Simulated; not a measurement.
# Corundum (α-Al₂O₃) under uniform compression: electronic dielectric constant and polarisability

## Which way should the index move?

A sapphire window in a pressure cell changes its refractive index as it is squeezed, and an optical path measured through it has to be corrected for that. The quickest estimate keeps the polarisability of each formula unit fixed and lets only the density change. I want to know whether this gives a sensible change of the electronic dielectric constant $\varepsilon$ of corundum, and, if not, how the polarisability must change to match a full calculation.

The full calculation is density-functional theory with the PBE functional. Its optical response treats the electrons as independent particles and omits local fields. I have it at two volumes, with the cell scaled uniformly and the fractional atomic positions kept. Starting structures of one or more of the runs came from the Crystallography Open Database.

| quantity | symbol | value | unit | origin |
| --- | --- | --- | --- | --- |
| volume per formula unit, reference cell | $V_1$ | 42.51 | Å³ | from the cell |
| electronic dielectric constant there, mean of the principal values (independent particles, no local fields) | $\varepsilon_1$ | 3.311 | – | computed [1] |
| volume per formula unit, scaled cell | $V_2$ | 39.96 | Å³ | from the cell |
| computed constant at the second volume, used only to infer the change of polarisability | $\varepsilon_2$ | 3.246 | – | computed [1] |
| least direct gap at the first volume | $E_{g,1}$ | 6.22 | eV | computed [1] |
| least direct gap at the second volume | $E_{g,2}$ | 7.01 | eV | computed [1] |

[1] Computed: unnamed code, DFT, PBE, plane-wave PAW, default files, scalar-relativistic, independent-particle optical response without local fields.

## Three rules with a fixed dipole

I treat each formula unit, of volume $V$, as one polarisable object. In Gaussian units

$$P=\frac{\alpha}{V}E_{\rm loc},\qquad E_{\rm loc}=E+bP .$$

With $\varepsilon=1+4\pi P/E$ this gives

$$\varepsilon-1=\frac{4\pi}{V/\alpha-b}.$$

For $b$ I take two values. Lorentz's $b=4\pi/3$ assumes separate point dipoles in cubic surroundings. Corundum is trigonal and its charge clouds overlap, so this is an idealisation, and I use the mean of the principal values of $\varepsilon$. The other choice, $b=0$, says that the electrons feel only the average field. The two results are

$$\frac{\varepsilon-1}{\varepsilon+2}=\frac{4\pi\alpha}{3V}\quad\text{(Lorentz-Lorenz)},\qquad \varepsilon-1=\frac{4\pi\alpha}{V}\quad\text{(Drude)}.$$

The Gladstone-Dale rule, $V(n-1)$ constant with $n=\sqrt{\varepsilon}$, is empirical and lies between them. For $\varepsilon$ close to 1 all three coincide, because then $\varepsilon+2\to3$ and $n-1\to(\varepsilon-1)/2$. In corundum $\varepsilon$ is large enough to separate them.

The density ratio is

$$\frac{\rho_2}{\rho_1}=\frac{V_1}{V_2}=\frac{42.51\ \text{Å}^3}{39.96\ \text{Å}^3}=1.064 .$$

For Lorentz-Lorenz I need the factor $x=(\varepsilon-1)/(\varepsilon+2)$, which scales with density:

$$x_1=\frac{3.311-1}{3.311+2}=0.4351,\qquad x_2=0.4351\times1.064=0.4629,$$

$$\varepsilon_{LL}=\frac{1+2x_2}{1-x_2}=\frac{1+2\times0.4629}{1-0.4629}=3.586 .$$

The Drude form gives

$$\varepsilon_D=1+(3.311-1)\times1.064=3.459 .$$

For Gladstone-Dale, $\sqrt{3.311}-1=0.8196$, which the density ratio raises to $0.8196\times1.064=0.8721$, so

$$\varepsilon_{GD}=(1+0.8721)^2=3.505 .$$

## Letting the polarisability change

Now I drop the fixed dipole and ask what $\alpha$ the computed $\varepsilon$ implies at each volume. I keep the Lorentz form for the conversion:

$$\alpha_1=\frac{3V_1x_1}{4\pi}=\frac{3\times42.51\ \text{Å}^3\times0.4351}{4\pi}=4.416\ \text{Å}^3,$$

$$\alpha_2=\frac{3V_2}{4\pi}\,\frac{\varepsilon_2-1}{\varepsilon_2+2}=9.540\ \text{Å}^3\times\frac{3.246-1}{3.246+2}=4.084\ \text{Å}^3 .$$

If $\alpha\propto V^{\Lambda}$, two points fix the exponent:

$$\Lambda=\frac{\ln(\alpha_2/\alpha_1)}{\ln(V_2/V_1)}=\frac{\ln 0.9248}{\ln 0.9400}=\frac{-0.07816}{-0.06186}=1.3 .$$

The scale has two useful marks. $\Lambda=0$ is the fixed dipole; $\Lambda=1$ keeps $\alpha/V$, and hence $\varepsilon$, unchanged. Since $\varepsilon_2$ went into it, $\Lambda$ is a description of the full calculation and not a prediction.

| step | symbol | value | unit |
| --- | --- | --- | --- |
| ratio of densities | $\rho_2/\rho_1$ | 1.064 | – |
| Clausius-Mossotti factor at the first volume | $x_1$ | 0.4351 | – |
| scaled factor | $x_2$ | 0.4629 | – |
| Lorentz-Lorenz prediction | $\varepsilon_{LL}$ | 3.586 | – |
| Drude-form prediction | $\varepsilon_D$ | 3.459 | – |
| Gladstone-Dale prediction | $\varepsilon_{GD}$ | 3.505 | – |
| polarisability at the first volume | $\alpha_1$ | 4.416 | Å³ |
| polarisability implied at the second volume | $\alpha_2$ | 4.084 | Å³ |
| exponent of the polarisability | $\Lambda$ | 1.3 | – |

| quantity | this estimate | held against | unit | estimate less reference |
| --- | --- | --- | --- | --- |
| Lorentz-Lorenz, against the calculation at the second volume | 3.586 | 3.246 (a) | – | +0.340 (+10.5 %) |
| Drude form, against the calculation at the second volume | 3.459 | 3.246 (a) | – | +0.21 (+6.6 %) |
| Gladstone-Dale, against the calculation at the second volume | 3.505 | 3.246 (a) | – | +0.26 (+8.0 %) |

(a) Full calculation, as in [1].

## What the miss says about corundum

The percentages flatter the rules. The computed $\varepsilon$ falls by 0.065 on compression, while even the Drude form, the mildest of the three, makes it rise by 0.148. The sign is wrong.

The local field cannot be blamed. In the formula for $\varepsilon-1$ above, a smaller $V$ at fixed $\alpha$ raises $\varepsilon$ for any constant $b$ below $V/\alpha$. The Drude form comes closest, and it is also the fair counterpart of a calculation without local fields, but the fixed $\alpha$ is what fails. The choice of $b$ does affect the exponent: had I defined $\alpha$ by the Drude form, $\Lambda$ would be about 1.5. The polarisability here is therefore an effective quantity, though both definitions put $\Lambda$ above 1.

A single oscillator shows what must be happening. An electron bound with an average transition energy $E_P$ has a static polarisability proportional to $1/E_P^2$, so with $b=0$

$$\varepsilon-1\propto\frac{1}{V E_P^2},$$

which is Penn's picture. The density rises by about 6 % and $\varepsilon-1$ falls by about 3 %, so $E_P$ must rise by about 5 %. The least direct gap widens by 0.79 eV, or about 13 %. The direction agrees, and the two percentages differ mainly because they refer to different energies. Penn's formula in full is $E_P=\hbar\omega_p/\sqrt{\varepsilon-1}$, with $\omega_p$ the plasma frequency of the valence electrons. The 24 valence electrons of a formula unit give $\hbar\omega_p$ of roughly 28 eV, and so $E_P$ of roughly 18 eV. A rise of 5 % is then about 0.9 eV, much the same shift as that of the gap.

The main doubt about the reference is its transition energies, which a semilocal functional puts too low. This makes $\alpha$ too large at both volumes. If the missing energy is nearly independent of volume, it also exaggerates the relative widening, and so $\Lambda$. In the oscillator picture, raising $E_P$ by a fifth without changing its shift would lower the Drude exponent from about 1.5 to about 1.2. Reversing the sign would take a rise of nearly half, which I think unlikely, since $E_P$ lies well above the least gap. Photoelastic measurements on sapphire also show the index falling under pressure.

So for the pressure window I would not use any of the three rules, even for the direction of the correction. They suit gases and molecular liquids, whose units keep their identity when pushed together. In corundum the electrons that respond to light sit mostly on oxygen ions held in place by their neighbours. Compression binds them more tightly, and this outweighs the gain from having more of them in each unit of volume.

Wall times in the study that this comes from, which may hold more runs than are used here (SCF and optical response, PBE, Al2O3, 10 atoms, k-mesh 6×6×6, cutoff 420 eV, dense mesh 6×6×6): 2 runs, 30 s each, on 4 threads of Intel Xeon at 2.70GHz, shared host.
